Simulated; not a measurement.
# Polarisability and absorbance of two-dimensional CdH2O2 (model structure), part 2 of 2

Aim: how much light one layer of CdH2O2 (model structure) absorbs, and at which energies. The structure is a model built here, which may or may not match a known phase.

DFT, PBE, plane-wave PAW, default files, scalar-relativistic, independent-particle optical response without local fields.

So far: Starting point; Relaxation.

## (3) Ground state and bands

The self-consistent density comes first; it also tells whether there is a gap, which decides the occupations and the need for a Drude term.

This step: DFT, PBE, plane-wave PAW, default files, scalar-relativistic, ground state.

The cell differs from the one that the last finished run ended in (c 32.406 → 19.120 Å).

input.yaml reads:

```yaml
crystal:
  lattice:
    - [3.5766422411, -3.0e-09, 0.0]
    - [-1.7883211179, 3.0974630425, 0.0]
    - [0.0, 0.0, 19.12]
  atoms:
    - { symbol: Cd, position: [0.3333333333, 0.6666666667, 0.5] }
    - { symbol: O, position: [0.0, 0.0, 0.5571676281] }
    - { symbol: O, position: [0.6666666667, 0.3333333333, 0.4428323719] }
    - { symbol: H, position: [0.0, 0.0, 0.60780676] }
    - { symbol: H, position: [0.6666666667, 0.3333333333, 0.39219324] }
kpoints:
  mp_grid: { grid: [9, 9, 1] }
  band_path:
    path:
      - [0.0, 0.0, 0.0]
      - [0.5, 0.0, 0.0]
      - [0.33333333, 0.33333333, 0.0]
      - [0.0, 0.0, 0.0]
    npoints: 20
scf:
  occupations: { method: fermi_dirac, width: 0.05 }
  n_extra_bands: 9
hamiltonian:
  xc: pbe
  pseudopotentials: { kind: paw }
output:
  forces: true
  stress: true
  populations: true
  write_bands: true
```

Started as:

```
> dft run input.yaml --threads 4 --pin off --max-ram 8192MiB --backend cpu --events-out ev --progress --plain --runs-dir out
```

Numbers of over 12 decimals in the logs are rounded to 6 here.

Output:

```text
[...]
Crystal: 5 atoms, lattice volume = 211.821 Å³
Basis set: ecut = 420 eV, 4077 PW (Γ), exchange–correlation on 48×48×256 points (8 copies of the dense FFT grid, shifted against one another)
Bands: 26, of which v1, the nominal top of the filled ones, is band 17 counted from 1 (16 counted from 0)
Symmetry: 12 space group operations
[...]
k-points: 12 of 81
[...]
SCF iter   1: F=—  HF=-9421.173596 eV  |F-HF|=—  |Δ(HF+E_count)|=         —  Δρ=1.67e-3  dr2=7.66e-3  ethr=1.77e-3  ⟨swp⟩=6.5  Hψ=1565  notcnv=0  defer=2
[...]
SCF iter   7: F=-9421.171302 eV  HF=-9421.171302 eV  |F-HF|=2.66e-9  |Δ(HF+E_count)|=   6.21e-8  Δρ=2.07e-6  dr2=7.23e-9  ethr=1.63e-10  ⟨swp⟩=5.8  Hψ=1350  notcnv=0
SCF 1 converged in 7 iterations: F = -9421.171302 eV  dr2 = 7.23e-9
[...]
NSCF: frozen V_eff on 61 k-points
SCF converged after 7 iterations
an eigenvalue changed by more than its tolerance at an iteration that met the thresholds in force, so the SCF went on 1 time: the last check found none over its tolerance
Free energy (F): -9421.171302 eV
[...]
Internal energy: -9421.171302 eV  (E = F + TS)
E sigma→0 (E₀):  -9421.171302 eV
Fermi energy:    -0.908683 eV
[...]
--- Forces (eV/Å), atoms counted from 1 ---
  atom   1  Cd     0.00000000     0.00000000     0.00000000
  atom   2  O     -0.00000000     0.00000000     0.00007500
  atom   3  O      0.00000000    -0.00000000    -0.00007500
  atom   4  H      0.00000000    -0.00000000    -0.00041145
  atom   5  H     -0.00000000     0.00000000     0.00041145
  max |Σ_I F_I| component: 2.36e-18 eV/Å
--- Stress (GPa, compression-positive) ---
        0.005859       0.000000       0.000000
        0.000000       0.005859      -0.000000
        0.000000      -0.000000      -0.000440
  P = ⅓ Tr σ = 0.0038 GPa (0.038 kbar)
--- Band table (eV; the first three rows and the last of 12) ---
  k-point 0: bands = [... 13 lower, -3.0224, -3.0224, -2.1276, -2.1276, 0.1660, 1.4089, 2.2909, 3.1080, ... 5 higher]
  k-point 1: bands = [... 13 lower, -3.3497, -3.0841, -2.3690, -2.1497, 0.5701, 1.6242, 2.4950, 3.2938, ... 5 higher]
  k-point 2: bands = [... 13 lower, -3.9646, -3.2822, -2.9427, -2.1706, 1.4772, 2.1933, 3.0914, 3.8223, ... 5 higher]
  k-point 11: bands = [... 13 lower, -5.2474, -3.7187, -3.1742, -3.1742, 4.8993, 5.3365, 5.3365, 6.1702, ... 5 higher]
--- Löwdin populations: 5 sites ---
  site symbol       q [e]
     0     Cd     18.5507
     1      O      6.9750
     2      O      6.9750
     3      H      0.6150
     4      H      0.6150
  spilling = 0.007918 (of n_electrons = 34.000000)
```

Run time: 2 s. Hardware: 4 threads of Intel Xeon Platinum 8488C (Sapphire Rapids), shared host; peak memory 0.58 GiB.

Reading the cycles: dr2 is the Hartree energy of the density residual (eV), the measure of convergence; HF is the Harris–Foulkes estimate of the energy, which meets the free energy F at convergence.

This step gave:

| Quantity | Value |
| --- | --- |
| free energy | -9421.1713 eV |
| Fermi energy | -0.9087 eV |
| gap by band count | 2.294 eV |
| electrons | 34 |
| symmetry operations | 12 |
| gap on the k-mesh | 2.294 eV |
| gap on the path | 2.294 eV |
| least direct gap on the path | 2.294 eV |

There is a gap, 2.29 eV on the path, so no carriers' term is needed.

The electronic bands at the labelled points (eV, zero at the Fermi level; v1 is the highest filled band, c1 the lowest empty one):

```tsv
point	v4	v3	v2	v1	c1	c2	c3	c4
Γ	-2.11	-2.11	-1.22	-1.22	1.07	2.32	3.20	4.02
halfway	-3.20	-2.44	-2.19	-1.26	2.65	3.29	4.20	4.91
M	-3.56	-3.27	-2.90	-1.22	4.95	5.00	6.22	6.24
halfway	-4.01	-3.09	-2.59	-1.62	5.28	5.43	6.29	6.50
K	-4.34	-2.81	-2.27	-2.27	5.81	6.25	6.25	7.08
halfway	-3.41	-2.80	-1.85	-1.60	3.06	3.59	4.52	5.18
Γ	-2.11	-2.11	-1.22	-1.22	1.07	2.32	3.20	4.02
```

## (4) Spectrum

With the density converged, the vertical transitions are summed over the zone.

This step: DFT, PBE, plane-wave PAW, default files, scalar-relativistic, independent-particle optical response without local fields.

input.yaml, the sections that differ from step 3:

```yaml
kpoints:
  mp_grid: { grid: [9, 9, 1] }
scf:
  occupations: { method: fixed }
output:
  optics:
    e_range: [0, 12]
    de: 0.05
    sigma: 0.15
    nscf_kmesh: { grid: [12, 12, 1] }
    bands: { spectra_wanted_up_to: 12 }
# crystal, hamiltonian: as in step 3
```

Output:

```text
[...]
Crystal: 5 atoms, lattice volume = 211.821 Å³
Basis set: ecut = 420 eV, 4077 PW (Γ)
Bands: 22, of which v1, the nominal top of the filled ones, is band 17 counted from 1 (16 counted from 0)
Symmetry: 12 space group operations
[...]
k-points: 12 of 81
[...]
SCF iter   1: F=—  HF=-9421.173895 eV  |F-HF|=—  |Δ(HF+E_count)|=         —  Δρ=1.72e-3  dr2=7.69e-3  ethr=1.77e-3  ⟨swp⟩=4.8  Hψ=1087  notcnv=0  defer=30
[...]
SCF iter  10: F=-9421.171420 eV  HF=-9421.171420 eV  |F-HF|=0.00e0  |Δ(HF+E_count)|=    0.00e0  Δρ=1.54e-8  dr2=3.66e-13  ethr=1.00e-12  ⟨swp⟩=10.2  Hψ=1178  notcnv=0
SCF 1 converged in 10 iterations: F = -9421.171420 eV  dr2 = 3.66e-13
[...]
output.optics: what the bands over the 47 summed would add to eps1, eps2 and the energy-loss function is held between a lower and an upper bound (9 Lanczos steps). eps1, eps2 and their loss function (loss_summed_bands) are given on every row as the summed bands alone make them. Along an axis, on a row where the two bounds hold the loss function to about 1 % of the greater of itself and 0.5 % of |1/eps|, its cell (loss_completed) is given, with the completed eps1 and eps2 that it is formed of (a cell that is left empty reads nan in the table and null in the record). The two bounds hold it so along every axis on all 241 rows up to 12.000 eV. [rest of the remark cut]
SCF converged after 10 iterations
Free energy (F): -9421.171420 eV
[...]
Internal energy: -9421.171420 eV  (E = F + TS)
E sigma→0 (E₀):  -9421.171420 eV
Fermi energy:    -2.127583 eV
[...]
--- Band table (eV; the first three rows and the last of 12) ---
  k-point 0: bands = [... 13 lower, -3.0224, -3.0224, -2.1276, -2.1276, 0.1663, 1.4106, 2.2775, 3.0904, ... 1 higher]
  k-point 1: bands = [... 13 lower, -3.3496, -3.0841, -2.3690, -2.1497, 0.5705, 1.6259, 2.4813, 3.2765, ... 1 higher]
  k-point 2: bands = [... 13 lower, -3.9646, -3.2822, -2.9427, -2.1705, 1.4777, 2.1951, 3.0778, 3.8051, ... 1 higher]
  k-point 11: bands = [... 13 lower, -5.2473, -3.7187, -3.1742, -3.1742, 4.8994, 5.3373, 5.3373, 6.1716, ... 1 higher]
```

It took 9.3 s on 4 threads; peak memory 1.1 GiB.

Read-outs, printed or worked out from the files:

| Property | Result |
| --- | --- |
| static polarisability along x | 1.012 Å |
| onset (0.5 % absorbance, or the direct gap if higher) | 3.053 eV |
| strongest absorbance peak | 11.68 eV |
| peak absorbance | 6.327 % |
| least direct gap on the mesh | 2.294 eV |
| bands summed | 47 |
| spectra valid up to | 16.81 eV |
| program's estimate of the k-sum error in Im epsilon | 0.13 % |
| electrons in the f-sum | 8.416 |

The absorbance of the free sheet, E ∥ x or y has structure finer than the step of the table below, so its rows give means over 0.25 eV, whole bins alone (the curve runs from 0 to 12 eV). Peaks (eV: height): 3.700: 2.66, 7.800: 5.55, 10.450: 5.77, 11.700: 6.31.

Table of absorbance of the free sheet, E ∥ x or y by photon energy; means over each step:

```tsv
photon energy (eV)	absorbance of the free sheet, E ∥ x or y (%)
2.00	2.9e-4
2.25	0.0184
2.50	0.103
2.75	0.200
3.00	0.436
3.25	1.66
3.50	2.43
3.75	2.60
4.00	2.34
4.25	2.09
4.50	1.89
4.75	1.74
5.00	1.64
5.25	1.83
5.50	2.39
5.75	2.43
6.00	2.59
6.25	2.99
6.50	2.64
6.75	2.71
7.00	3.36
7.25	3.60
7.50	4.14
7.75	5.27
8.00	4.65
8.25	4.02
8.50	4.28
8.75	4.25
9.00	3.99
9.25	3.60
9.50	3.55
9.75	3.75
10.00	3.72
10.25	4.58
10.50	5.47
10.75	3.77
11.00	3.32
11.25	4.51
11.50	5.59
11.75	6.01
```

The Im polarisability per area, E ∥ x or y by photon energy; read off at these points:

```tsv
photon energy (eV)	Im polarisability per area, E ∥ x or y (Å)
2.000	3.8e-5
2.250	0.00922
2.500	0.0650
2.750	0.115
3.000	0.188
3.250	0.863
3.500	1.11
3.650	1.17
3.750	1.13
4.000	0.939
4.250	0.786
4.500	0.671
4.750	0.586
5.000	0.523
5.250	0.543
5.500	0.713
5.750	0.679
6.000	0.683
6.250	0.800
6.500	0.647
6.750	0.633
7.000	0.791
7.250	0.806
7.500	0.891
7.750	1.16
7.800	1.18
8.000	0.946
8.250	0.788
8.500	0.836
8.750	0.797
9.000	0.725
9.250	0.632
9.500	0.602
9.750	0.632
10.000	0.602
10.250	0.725
10.450	0.921
10.500	0.904
10.750	0.552
11.000	0.478
11.250	0.670
11.500	0.802
11.650	0.908
11.750	0.874
12.000	0.741
```

Table of Re polarisability per area, E ∥ x or y by photon energy:

```tsv
photon energy (eV)	Re polarisability per area, E ∥ x or y (Å)
0.0	1.01
0.5	1.02
1.0	1.04
1.5	1.09
2.0	1.18
2.5	1.35
3.0	1.70
3.5	1.37
4.0	0.748
4.5	0.663
5.0	0.742
5.5	0.829
6.0	0.795
6.5	0.631
7.0	0.759
7.5	0.755
8.0	0.239
8.5	0.340
9.0	0.220
9.5	0.324
10.0	0.367
10.5	0.193
11.0	0.349
11.5	0.423
12.0	0.216
```

## (5) Static response with local fields

Perturbation theory gives the static response with local fields and the functional's kernel, and it needs no empty bands.

This step: DFT, PBE, plane-wave PAW, default files, scalar-relativistic, static field response by perturbation theory with local fields.

input.yaml, the sections that differ from step 4:

```yaml
crystal:
  lattice:
    - [3.5766422411, -3.0e-09, 0.0]
    - [-1.7883211179, 3.0974630425, 0.0]
    - [0.0, 0.0, 19.12]
  atoms:
    - { symbol: Cd, position: [0.3333333333, 0.6666666667, 0.5] }
    - { symbol: O, position: [0.0, 0.0, 0.5571676281] }
    - { symbol: O, position: [0.6666666667, 0.3333333333, 0.4428323719] }
    - { symbol: H, position: [0.0, 0.0, 0.60780676] }
    - { symbol: H, position: [0.6666666667, 0.3333333333, 0.39219324] }
  periodic: [true, true, false]
dielectric: {}
# kpoints, scf, hamiltonian: as in step 4
# output: removed
```

Output:

```text
[...]
Warning: crystal.symmetry: narrowed to the stabiliser of the run's FFT grids — unitary ops 12 → 6. A dielectric: run reduces its k-points by its symmetry operations and, unless it solves one direction alone, fills in the field directions that it does not solve by them, which is exact only for operations that map its FFT grids onto themselves: under any other, a row that it fills in would bear another direction's share of the grids' error, or an atom's Born charges a like atom's. Excluded: 6 operations. The run can therefore solve more perturbations, solve them on more k-points, or both, and cost more. [rest of the remark cut]
[...]
Crystal: 5 atoms, lattice volume = 355.012 Å³
Basis set: ecut = 420 eV, 6809 PW (Γ), exchange–correlation on 48×48×432 points (8 copies of the dense FFT grid, shifted against one another)
Bands: 22, of which v1, the nominal top of the filled ones, is band 17 counted from 1 (16 counted from 0)
Symmetry: 12 space group operations
k-points: 25 of 81 (irreducible under 2 space group operations, time reversal used)
[...]
SCF iter   1: F=—  HF=-9421.172119 eV  |F-HF|=—  |Δ(HF+E_count)|=         —  Δρ=1.30e-3  dr2=7.84e-3  ethr=1.77e-3  ⟨swp⟩=5.7  Hψ=2383  notcnv=0  defer=74
[...]
SCF iter   9: F=-9421.171258 eV  HF=-9421.171258 eV  |F-HF|=6.73e-11  |Δ(HF+E_count)|=  5.44e-10  Δρ=1.23e-7  dr2=3.24e-11  ethr=1.00e-12  ⟨swp⟩=14.4  Hψ=3350  notcnv=0
SCF 1 converged in 9 iterations: F = -9421.171258 eV  dr2 = 3.24e-11
[...]
DFPT response loops at Γ: preconditioner auto → none (the input reference at scf.mixing.eps_inf says where Resta's filter doesn't serve); β = 0.50; Broyden in place of MSR1
── the response to a field inside a basis, on 10×10×1 k-points: an SCF that follows is theirs, and a resumed run solves both again ──
Bands: 18, of which v1, the nominal top of the filled ones, is band 17 counted from 1 (16 counted from 0)
k-points: 30 of 100 (irreducible under 2 space group operations, time reversal used)
[...]
Eigensolver: Dense (30 Hₖ)
SCF iter   1: F=—  HF=-9421.167617 eV  |F-HF|=—  |Δ(HF+E_count)|=         —  Δρ=1.94e-4  dr2=2.89e-5  ethr=1.00e-1
[...]
SCF iter   4: F=-9421.167625 eV  HF=-9421.167625 eV  |F-HF|=9.88e-9  |Δ(HF+E_count)|=   5.74e-7  Δρ=3.52e-6  dr2=1.82e-8  ethr=1.06e-8
SCF 1 converged in 4 iterations: F = -9421.167625 eV  dr2 = 1.82e-8
[...]
SCF converged after 9 iterations
Free energy (F): -9421.171258 eV
[...]
Internal energy: -9421.171258 eV  (E = F + TS)
E sigma→0 (E₀):  -9421.171258 eV
Fermi energy:    -4.514948 eV
[...]
--- Band table (eV; the first three rows and the last of 25) ---
  k-point 0: bands = [... 13 lower, -5.4098, -5.4098, -4.5149, -4.5149, -2.2213, -0.9833 (-0.9833°), -0.0266 (-0.0519°?), 0.2398, ... 1 higher]
  k-point 1: bands = [... 13 lower, -5.7370, -5.4716, -4.7564, -4.5371, -1.8170, -0.7684 (-0.7684°), 0.1771 (0.1493°?), 0.4388, ... 1 higher]
  k-point 2: bands = [... 13 lower, -6.3520, -5.6697, -5.3301, -4.5580, -0.9097 (-0.9097°), -0.1992 (-0.1992°), 0.7702 (0.7396°?), 1.0227, ... 1 higher]
  k-point 24: bands = [... 13 lower, -7.1726, -6.3664, -5.3024, -5.1443, 0.8111 (0.8111°), 1.1723 (1.1723°), 2.1098 (2.1075°), 2.5566, ... 1 higher]
  ° read free of the cell's end (the report's vacuum.weakly_bound_levels)
  °? not known for the slab's own: over its row's bound_up_to_ev there, or no deeper under its free states than its continued_xc_part_ev in size
--- Dielectric response (ions clamped): 3 representative field directions + reference, inside a basis on a mesh of 100 k-points (Σ response iterations 18) ---
  ε∞ (high-frequency dielectric tensor):
        1.385925     0.000000     0.000000
        0.000000     1.385925     0.000000
        0.000000     0.000000     1.108017
  α∞ (the layer's polarisability for a field applied outside it; Å, Gaussian; ε∞ is over the cell's 32.045 Å):
        0.984135     0.000000     0.000000
        0.000000     0.984135     0.000000
        0.000000     0.000000     0.275449
  Born effective charges Z* (e; rows j = field, columns β = displacement):
    site 0:
         2.53355   -0.00000    0.00000
         0.00000    2.53355   -0.00000
         0.00000   -0.00000    0.62287
    site 1:
        -1.48237    0.00000   -0.00000
        -0.00000   -1.48237   -0.00000
        -0.00000    0.00000   -0.34918
    site 2:
        -1.48237    0.00000   -0.00000
         0.00000   -1.48237   -0.00000
        -0.00000    0.00000   -0.34918
    site 3:
         0.21560   -0.00000   -0.00000
        -0.00000    0.21560    0.00000
        -0.00000    0.00000    0.03774
    site 4:
         0.21560   -0.00000   -0.00000
        -0.00000    0.21560    0.00000
        -0.00000    0.00000    0.03774
  Z* charge neutrality: 2.736e-3 e pre-enforcement
  solved inside a basis spanned on kpoints, on 10×10×1 k-points, its susceptibility summed on 14×14×1: ε∞ is read to err by 2.0e-3, Z* by 2.2e-2 e (field_mesh: kpoints solves on kpoints); Z* is corrected for what the basis lacks
```

It took 28 s on 4 threads; peak memory 1.3 GiB.

Read-outs, printed or worked out from the files:

```
static polarisability along x : 0.9841 Å
```

Polarisability per area with local fields (Å):

```
0.9841 0.0000 0.0000
0.0000 0.9841 0.0000
0.0000 0.0000 0.2754
```

Diagonal elements. Born, by row:

```tsv
atom	Z*xx (e)	Z*yy (e)	Z*zz (e)
Cd1	2.534	2.534	0.623
O2	-1.482	-1.482	-0.349
O3	-1.482	-1.482	-0.349
H4	0.216	0.216	0.038
H5	0.216	0.216	0.038
```

The principal values of the polarisability per area with local fields are 0.2754, 0.9841 and 0.9841 Å.

## (6) Summary of results

```yaml
gap_on_the_path: 2.29 eV
least_direct_gap_on_the_path: 2.29 eV
static_polarisability_along_x: 1.01 Å
onset_0p5_absorbance_or_the_direct_gap_if_higher: 3.05 eV
strongest_absorbance_peak: 11.7 eV
peak_absorbance: 6.33 %
static_polarisability_along_x_static_response_with_local_fields: 0.984 Å
```

At this level (PBE, independent particles) the CdH2O2 sheet has a static in-plane polarisability of 1.01 Å (0.98 Å with local fields) and absorbs 0.0 % of green light at normal incidence. The gap on the path is direct, 2.29 eV. The absorbance passes 0.5 % only at 3.05 eV, 0.76 eV above the least direct gap: the lowest transitions are weak or forbidden for this polarisation, or few states take part. In the base run the highest peak of the absorbance is 6.3 % of normally incident light, at 11.68 eV (E ∥ x, up to 12 eV). With local fields and the functional's kernel the static response is 0.984 against 1.01 for independent particles (-3 %). In the base spectrum excitons and phonon-assisted transitions are missing, and so are local fields; PBE gaps are as a rule too small, which pulls the onset down and the polarisability up. In the base run ε includes the program's bounded estimate of what the bands above those summed add. In the base run the cell is 19.1 Å high, and the in-plane polarisability is (ε − 1) times that height over 4π; a run in another cell uses its own height.

[Logs are printed without paths, hosts, clocks, repeated set-up lines and the standing remarks that a program may print on its own settings, such as how far it seeks lower states.]

[Hosts, paths, dates, database ids (printed as entryN), source tags and the programs' standing remarks are cut or masked in the printed files.]
